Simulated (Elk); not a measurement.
## E(M) of CrSe2

How stiff is the moment of CrSe2, and are there other minima?

Method: PBE; all-electron APW+lo, Dirac cores, scalar-relativistic bands, in Elk 11.2.3 (patched build).

## Step 1: Starting point

Symmetry: P-3m1, No. 164, trigonal system. The conventional cell has a = 3.528 Å, b = 3.528 Å, c = 5.773 Å, α = 90.00°, β = 90.00°, γ = 120.00°. Cr has 6 Se at 2.49 Å nearest. Nearest to Se lie 3 Cr at 2.49 Å. Farther neighbours and most contacts between anions are not listed.

The cell comes from a database of computed structures and need not be the stable phase.

## Step 2: Unconstrained state

The free run shows where the moment settles by itself and gives the state from which the held runs start.

The last three numbers of an atom's line are a seed field in its sphere. It points against the wanted moment and shrinks by the factor reducebf each loop.

Input file elk.in:

```
tasks
  0

xctype
  20

rgkmax
  7.0

nempty
  12

swidth
  0.002

reducebf
  0.6

epsengy
  1e-05

maxscl
  120

lmaxi
  3

spinpol
  .true.

sppath
  './'

avec
  6.66707811846 0.00000000000 0.00000000000
  -3.33353905923 5.77385901953 0.00000000000
  0.00000000000 0.00000000000 10.90943968080

atoms
  2
  'Cr.in'
  1
  0.0000000000 0.0000000000 0.0000000000   0.000000 0.000000 -0.300000
  'Se.in'
  2
  0.6666666700 0.3333333300 0.7528510100   0.000000 0.000000 0.000000
  0.3333333300 0.6666666700 0.2471489900   0.000000 0.000000 0.000000

ngridk
  6 6 6
```

On the command line:

```sh
> OMP_NUM_THREADS=4 elk
```

Numbers of over 12 decimals in the logs are rounded to 6 here.

The program printed:

```text
┌─────────────────────────┐
│ Elk code version 11.2.3 │
└─────────────────────────┘

All units are atomic (Hartree, Bohr, etc.)

┌─────────────────────────────────────────────────┐
│ Ground-state run starting from atomic densities │
└─────────────────────────────────────────────────┘

Lattice vectors :
   6.667078118       0.000000000       0.000000000
  -3.333539059       5.773859020       0.000000000
   0.000000000       0.000000000       10.90943968

Reciprocal lattice vectors :
  0.9424196320      0.5441062283      -0.000000000
   0.000000000       1.088212457       0.000000000
   0.000000000      -0.000000000      0.5759402399

Unit cell volume      :    419.9563618
Brillouin zone volume :   0.5906571158

Muffin-tin inner radius fraction :   0.1000000000E-01

Nuclei treated as point charges

Species : 1 (Cr)
 parameters loaded from : Cr.in
 name : chromium
 nuclear charge    :   -24.00000000
 electronic charge :    24.00000000
 atomic mass :    94783.09202
 muffin-tin radius :    2.324810923
 number of radial points in muffin-tin :    993
 inner part over the whole radius :   0.9951229075E-02
 number on inner part of muffin-tin    :    699
 approximate nuclear radius :   0.6987106690E-04
 number of mesh points to nuclear radius :    329
 atomic positions (lattice), magnetic fields (Cartesian) :
  1 :   0.00000000  0.00000000  0.00000000    0.00000000  0.00000000 -0.30000000

Species : 2 (Se)
 parameters loaded from : Se.in
 name : selenium
 nuclear charge    :   -34.00000000
 electronic charge :    34.00000000
 atomic mass :    143935.2749
 muffin-tin radius :    2.324810923
 number of radial points in muffin-tin :    993
 inner part over the whole radius :   0.9911049340E-02
 number on inner part of muffin-tin    :    702
 approximate nuclear radius :   0.7785908700E-04
 number of mesh points to nuclear radius :    343
 atomic positions (lattice), magnetic fields (Cartesian) :
  1 :  -0.33333333  0.33333333 -0.24714899    0.00000000  0.00000000  0.00000000
  2 :   0.33333333 -0.33333333  0.24714899    0.00000000  0.00000000  0.00000000

Total number of atoms per unit cell :    3
Total muffin-tin volume :    157.8965993
 ratio of muffin-tin to unit cell volume :   0.3759833488

Spin treatment :
 spin-polarised
 global magnetic field (Cartesian) :    0.000000000       0.000000000       0.000000000
 collinear magnetisation in z-direction

Number of Bravais lattice symmetries :   24
Number of crystal symmetries         :   12
Crystal has inversion symmetry
Real symmetric eigensolver will be used

k-point grid :      6     6     6
k-point offset :    0.000000000       0.000000000       0.000000000
k-point set is reduced with full crystal symmetry group
Total number of k-points :       34

Muffin-tin radius times maximum |G+k| :    7.000000000
 using average radius
Maximum |G+k| for APW functions       :    3.010997553
Maximum (1/2)|G+k|²                   :    4.533053132
Maximum |G| for potential and density :    12.00000000
Constant for pseudocharge density :    7
 order of it for each species :   14  14
 order of it for pair densities of each species (exact exchange by exxq0 0: 14) :   10  10
Radial integration step length :    1

G-vector grid sizes :     27    27    42
Number of G-vectors :    12287

Maximum angular momentum used for
 APW functions            :    8
 outer part of muffin-tin :    6
 inner part of muffin-tin :    3

Total nuclear charge    :   -92.00000000
Total core charge       :    46.00000000
Total valence charge    :    46.00000000
Total excess charge     :    0.000000000
Total electronic charge :    92.00000000

Effective Wigner radius, rₛ :    1.029064452

Number of empty states         :     36
Total number of valence states :    120
Total number of core states    :     46

Third-order local-orbitals added for an l without core states : T
Total number of local-orbitals :     63

Exchange-correlation functional :     20     0     0
 Perdew-Burke-Ernzerhof, Phys. Rev. Lett. 77, 3865 (1996)
 gradient requirement :    1
 generalised gradient approximation (GGA)

Smearing type :    3
 Fermi-Dirac
Smearing width :   0.2000000000E-02
Effective electronic temperature (K) :    631.5500496

Mixing type :    3
 Broyden mixing, J. Phys. A: Math. Gen. 17, L317 (1984)

Kohn-Sham potential initialised from atomic data

┌──────────────────────────────┐
│ Self-consistent loop started │
└──────────────────────────────┘

┌─────────────────┐
│ Loop number : 1 │
└─────────────────┘

Energies :
 Fermi                       :     0.146641
 sum of occupied eigenvalues :     -3435.5854930755
 electron kinetic            :      6033.4046192136
 core electron kinetic       :      5523.4217706886
 Coulomb                     :     -11720.719830894
 Coulomb potential           :     -9179.6171121748
 nuclear-nuclear             :     -749.65308635128
 electron-nuclear            :     -12778.920566912
 Hartree                     :      1807.8538223691
 Madelung                    :     -7130.9112748066
 xc potential                :     -289.29974439931
 xc effective B-field        :    -0.66548608442987E-01
 external B-field            :      0.000000
 exchange                    :     -219.76735453847
 correlation                 :     -4.421060
 electron entropic           :    -0.15732258267056E-02
 total energy                :     -5911.5051999320
 (external B-field energy excluded from total)

Density of states at Fermi energy :    124.9082017
 (states/Hartree/unit cell)

Estimated indirect band gap :   0.8062302655E-03
 from k-point 30 to k-point 33
Estimated direct band gap   :   0.3415653373E-02
 at k-point 26

Charges :
 core                        :    46.00000000
 valence                     :    46.00000000
 interstitial                :    5.367244791
 muffin-tins (core leakage)
  species : 1 (Cr)
   atom 1                    :    21.26663995     ( -0.2216346378E-06)
  species : 2 (Se)
   atom 1                    :    32.68305763     (  0.9558202053E-04)
   atom 2                    :    32.68305763     (  0.9558202053E-04)
 total in muffin-tins        :    86.63275521
 total calculated charge     :    91.99915866
 total charge                :    92.00000000
 error                       :   0.8413388878E-03

Moments :
 interstitial                :   0.2241908957
 muffin-tins
  species : 1 (Cr)
   atom 1                    :    1.717233307
  species : 2 (Se)
   atom 1                    :  -0.2287064547E-01
   atom 2                    :  -0.2287064547E-01
 total in muffin-tins        :    1.671492016
 total moment                :    1.895682912

┌─────────────────┐
│ Loop number : 2 │
└─────────────────┘

Energies :
 Fermi                       :     0.142478
 sum of occupied eigenvalues :     -3435.5990490693
 electron kinetic            :      6032.0049513858
 core electron kinetic       :      5522.4917419465
 Coulomb                     :     -11721.042612587
 Coulomb potential           :     -9179.3469302430
 nuclear-nuclear             :     -749.65308635128
 electron-nuclear            :     -12779.847087775
 Hartree                     :      1808.4575615395
 Madelung                    :     -7131.3691474651
 xc potential                :     -288.17757871024
 xc effective B-field        :    -0.70771377326841E-01
 external B-field            :      0.000000
 exchange                    :     -219.80433235945
 correlation                 :     -4.421161
 electron entropic           :    -0.15272238131657E-02
 total energy                :     -5913.2646821577
 (external B-field energy excluded from total)

Density of states at Fermi energy :    120.2907570
 (states/Hartree/unit cell)

Estimated indirect band gap :   0.4492207269E-03
 from k-point 30 to k-point 33
Estimated direct band gap   :   0.3115777089E-02
 at k-point 33

Charges :
 core                        :    46.00000000
 valence                     :    46.00000000
 interstitial                :    5.342963527
 muffin-tins (core leakage)
  species : 1 (Cr)
   atom 1                    :    21.34026222     ( -0.2216350730E-06)
  species : 2 (Se)
   atom 1                    :    32.65838713     (  0.9564533330E-04)
   atom 2                    :    32.65838713     (  0.9564533330E-04)
 total in muffin-tins        :    86.65703647
 total calculated charge     :    91.99915448
 total charge                :    92.00000000
 error                       :   0.8455220149E-03

Moments :
 interstitial                :   0.2218550572
 muffin-tins
  species : 1 (Cr)
   atom 1                    :    1.776204185
  species : 2 (Se)
   atom 1                    :  -0.2715942762E-01
   atom 2                    :  -0.2715942762E-01
 total in muffin-tins        :    1.721885330
 total moment                :    1.943740387

RMS change in Kohn-Sham potential (target) :    4.150736953     (  0.1000000000E-05)
Absolute change in total energy (target)   :    1.759482226     (  0.1000000000E-04)

[... loops 3 to 17 left out ...]

┌──────────────────┐
│ Loop number : 18 │
└──────────────────┘

Energies :
 Fermi                       :     0.196279
 sum of occupied eigenvalues :     -3426.6119265523
 electron kinetic            :      6039.5850898232
 core electron kinetic       :      5522.7268144898
 Coulomb                     :     -11726.067255441
 Coulomb potential           :     -9173.6938468640
 nuclear-nuclear             :     -749.65308635128
 electron-nuclear            :     -12795.676076961
 Hartree                     :      1819.2619078712
 Madelung                    :     -7139.2203320087
 xc potential                :     -292.36815978114
 xc effective B-field        :    -0.135009
 external B-field            :      0.000000
 exchange                    :     -220.50014300331
 correlation                 :     -4.422474
 electron entropic           :    -0.66289607987192E-03
 total energy                :     -5911.4054450972
 (external B-field energy excluded from total)

Density of states at Fermi energy :    50.97511618
 (states/Hartree/unit cell)

Estimated indirect band gap :   0.1078703849E-02
 from k-point 26 to k-point 30
Estimated direct band gap   :   0.9038503925E-02
 at k-point 12

Charges :
 core                        :    46.00000000
 valence                     :    46.00000000
 interstitial                :    4.910484293
 muffin-tins (core leakage)
  species : 1 (Cr)
   atom 1                    :    22.55165416     ( -0.2216378014E-06)
  species : 2 (Se)
   atom 1                    :    32.26893077     (  0.9510341708E-04)
   atom 2                    :    32.26893077     (  0.9510341708E-04)
 total in muffin-tins        :    87.08951571
 total calculated charge     :    91.99910644
 total charge                :    92.00000000
 error                       :   0.8935581133E-03

Moments :
 interstitial                :   0.1028583776
 muffin-tins
  species : 1 (Cr)
   atom 1                    :    2.498997639
  species : 2 (Se)
   atom 1                    :  -0.1846792217
   atom 2                    :  -0.1846792217
 total in muffin-tins        :    2.129639196
 total moment                :    2.232497573

RMS change in Kohn-Sham potential (target) :   0.4664646436E-06 (  0.1000000000E-05)
Absolute change in total energy (target)   :   0.7579105841E-05 (  0.1000000000E-04)

Convergence targets achieved

┌──────────────────┐
│ Loop number : 19 │
└──────────────────┘

Energies :
 Fermi                       :     0.196279
 sum of occupied eigenvalues :     -3426.6119342659
 electron kinetic            :      6039.5850752807
 core electron kinetic       :      5522.7268060783
 Coulomb                     :     -11726.067248756
 Coulomb potential           :     -9173.6938430901
 nuclear-nuclear             :     -749.65308635128
 electron-nuclear            :     -12795.676067929
 Hartree                     :      1819.2619055243
 Madelung                    :     -7139.2203272112
 xc potential                :     -292.36815693657
 xc effective B-field        :    -0.135009
 external B-field            :      0.000000
 exchange                    :     -220.50014292907
 correlation                 :     -4.422474
 electron entropic           :    -0.66289583525898E-03
 total energy                :     -5911.4054528372
 (external B-field energy excluded from total)

Density of states at Fermi energy :    50.97521049
 (states/Hartree/unit cell)

Estimated indirect band gap :   0.1078616939E-02
 from k-point 26 to k-point 30
Estimated direct band gap   :   0.9038506507E-02
 at k-point 12

Charges :
 core                        :    46.00000000
 valence                     :    46.00000000
 interstitial                :    4.910484018
 muffin-tins (core leakage)
  species : 1 (Cr)
   atom 1                    :    22.55165369     ( -0.2216373236E-06)
  species : 2 (Se)
   atom 1                    :    32.26893114     (  0.9510341053E-04)
   atom 2                    :    32.26893114     (  0.9510341053E-04)
 total in muffin-tins        :    87.08951598
 total calculated charge     :    91.99910644
 total charge                :    92.00000000
 error                       :   0.8935568980E-03

Moments :
 interstitial                :   0.1028605297
 muffin-tins
  species : 1 (Cr)
   atom 1                    :    2.499001238
  species : 2 (Se)
   atom 1                    :  -0.1846834807
   atom 2                    :  -0.1846834807
 total in muffin-tins        :    2.129634276
 total moment                :    2.232494806

┌──────────────────────────────┐
│ Self-consistent loop stopped │
└──────────────────────────────┘

Wrote STATE.OUT
```

The job ended after 85 s (4 threads of Arm Neoverse V2, shared host; peak memory 0.41 GiB).

Spin moment in the muffin-tin sphere by atom:

| atom | spin moment in the muffin-tin sphere (μB) |
| --- | --- |
| Cr1 | 2.50 |
| Se2 | -0.18 |
| Se3 | -0.18 |

This step gave:

```yaml
density_of_states_at_the_fermi_level: 1.873 states/eV/cell
moment_between_the_spheres: 0.1029 μB
magnetization: 2.232 μB
final_state: ferromagnetic
```

After 19 cycles the largest moment stands at 2.50 μB.

## Step 3: Moment fixed at 2.009 μB

Holding the total moment away from its free value maps the energy around and beyond the minimum.

A uniform field is adjusted until the total moment meets the target; the run goes on from the state before.

Edit elk.in of step 2 so:

```diff
@@ -1,3 +1,3 @@
 tasks
-  0
+  1
 
@@ -30,2 +30,11 @@
 
+fsmtype
+  1
+
+momfix
+  0.000000 0.000000 2.009000
+
+taufsm
+  0.005
+
 sppath
@@ -42,3 +51,3 @@
   1
-  0.0000000000 0.0000000000 0.0000000000   0.000000 0.000000 -0.300000
+  0.0000000000 0.0000000000 0.0000000000   0.000000 0.000000 -0.000300
   'Se.in'
```

On the command line:

```sh
> OMP_NUM_THREADS=4 elk
```

The program printed:

```text
┌─────────────────────────┐
│ Elk code version 11.2.3 │
└─────────────────────────┘

All units are atomic (Hartree, Bohr, etc.)

┌──────────────────────────────────────────┐
│ Ground-state run resuming from STATE.OUT │
└──────────────────────────────────────────┘

Lattice vectors :
   6.667078118       0.000000000       0.000000000
  -3.333539059       5.773859020       0.000000000
   0.000000000       0.000000000       10.90943968

Species : 1 (Cr)
 muffin-tin radius :    2.324810923
 atomic positions (lattice), magnetic fields (Cartesian) :
  1 :   0.00000000  0.00000000  0.00000000    0.00000000  0.00000000  0.00000000

Species : 2 (Se)
 muffin-tin radius :    2.324810923
 atomic positions (lattice), magnetic fields (Cartesian) :
  1 :  -0.33333333  0.33333333 -0.24714899    0.00000000  0.00000000  0.00000000
  2 :   0.33333333 -0.33333333  0.24714899    0.00000000  0.00000000  0.00000000

Total number of atoms per unit cell :    3
Total muffin-tin volume :    157.8965993
 ratio of muffin-tin to unit cell volume :   0.3759833488

Spin treatment :
 spin-polarised
 global magnetic field (Cartesian) :    0.000000000       0.000000000       0.000000000
 collinear magnetisation in z-direction
 fixed spin moment (FSM) calculation, type :    1
  fixing total moment to (Cartesian) :
     0.000000000       0.000000000       2.009000000

Number of Bravais lattice symmetries :   24
Number of crystal symmetries         :   12
Crystal has inversion symmetry
Real symmetric eigensolver will be used

k-point grid :      6     6     6
k-point offset :    0.000000000       0.000000000       0.000000000
k-point set is reduced with full crystal symmetry group
Total number of k-points :       34

Muffin-tin radius times maximum |G+k| :    7.000000000
 using average radius
Maximum |G+k| for APW functions       :    3.010997553
Maximum (1/2)|G+k|²                   :    4.533053132
Maximum |G| for potential and density :    12.00000000
Constant for pseudocharge density :    7
 order of it for each species :   14  14
 order of it for pair densities of each species (exact exchange by exxq0 0: 14) :   10  10
Radial integration step length :    1

G-vector grid sizes :     27    27    42
Number of G-vectors :    12287

Maximum angular momentum used for
 APW functions            :    8
 outer part of muffin-tin :    6

Number of empty states         :     36
Total number of valence states :    120
Total number of core states    :     46

Third-order local-orbitals added for an l without core states : T
Total number of local-orbitals :     63

Exchange-correlation functional :     20     0     0
 Perdew-Burke-Ernzerhof, Phys. Rev. Lett. 77, 3865 (1996)
 gradient requirement :    1
 generalised gradient approximation (GGA)

Smearing type :    3
 Fermi-Dirac
Smearing width :   0.2000000000E-02
Effective electronic temperature (K) :    631.5500496

Mixing type :    1
 Adaptive linear mixing

Potential read in from STATE.OUT

┌──────────────────────────────┐
│ Self-consistent loop started │
└──────────────────────────────┘

[... earlier loops left out ...]

┌───────────────────┐
│ Loop number : 116 │
└───────────────────┘

Energies :
 Fermi                       :     0.205645
 sum of occupied eigenvalues :     -3426.5903741132
 electron kinetic            :      6039.5879750498
 core electron kinetic       :      5522.7221378908
 Coulomb                     :     -11726.071563890
 Coulomb potential           :     -9173.7031384693
 nuclear-nuclear             :     -749.65308635128
 electron-nuclear            :     -12795.673035251
 Hartree                     :      1819.2545577123
 Madelung                    :     -7139.2199946552
 xc potential                :     -292.36797497508
 xc effective B-field        :    -0.131363
 external B-field            :      0.000000
 exchange                    :     -220.49721437942
 correlation                 :     -4.422604
 electron entropic           :    -0.72100050436914E-03
 total energy                :     -5911.4041286930
 (external B-field energy excluded from total)

Density of states at Fermi energy :    55.97448639
 (states/Hartree/unit cell)

Estimated indirect band gap :   0.1248290227E-02
 from k-point 24 to k-point 2
Estimated direct band gap   :   0.4474753513E-02
 at k-point 1

Charges :
 core                        :    46.00000000
 valence                     :    46.00000000
 interstitial                :    4.908241549
 muffin-tins (core leakage)
  species : 1 (Cr)
   atom 1                    :    22.54533228     ( -0.2216371762E-06)
  species : 2 (Se)
   atom 1                    :    32.27321309     (  0.9515132478E-04)
   atom 2                    :    32.27321309     (  0.9515132478E-04)
 total in muffin-tins        :    87.09175845
 total calculated charge     :    91.99910138
 total charge                :    92.00000000
 error                       :   0.8986162736E-03

Moments :
 interstitial                :   0.5674083346E-01
 muffin-tins
  species : 1 (Cr)
   atom 1                    :    2.448846080
  species : 2 (Se)
   atom 1                    :  -0.2482471379
   atom 2                    :  -0.2482471379
 total in muffin-tins        :    1.952351804
 total moment                :    2.009092638

FSM global effective field   :   0.1200931073E-01

┌──────────────────────────────┐
│ Self-consistent loop stopped │
└──────────────────────────────┘

Wrote STATE.OUT
```

It took 9 min on 4 threads; peak memory 0.4 GiB.

This step gave:

| Property | Result |
| --- | --- |
| magnetization | 2.009 μB |

It lies 36.0 meV a cell above the free run.

(Part 1 of 2 ends here.)

[Logs and program files are shortened in this print: banners, set-up blocks, solver, clock and traceback lines can be left out without a mark of their own.]

[Logs are printed without paths, hosts, clocks, repeated set-up lines and the standing remarks that a program may print on its own settings, such as how far it seeks lower states.]

[Hosts, paths, dates, database ids (printed as entryN), source tags and the programs' standing remarks are cut or masked in the printed files.]

[Where a cell is said to come from a database of computed structures, the database is the Materials Project.]
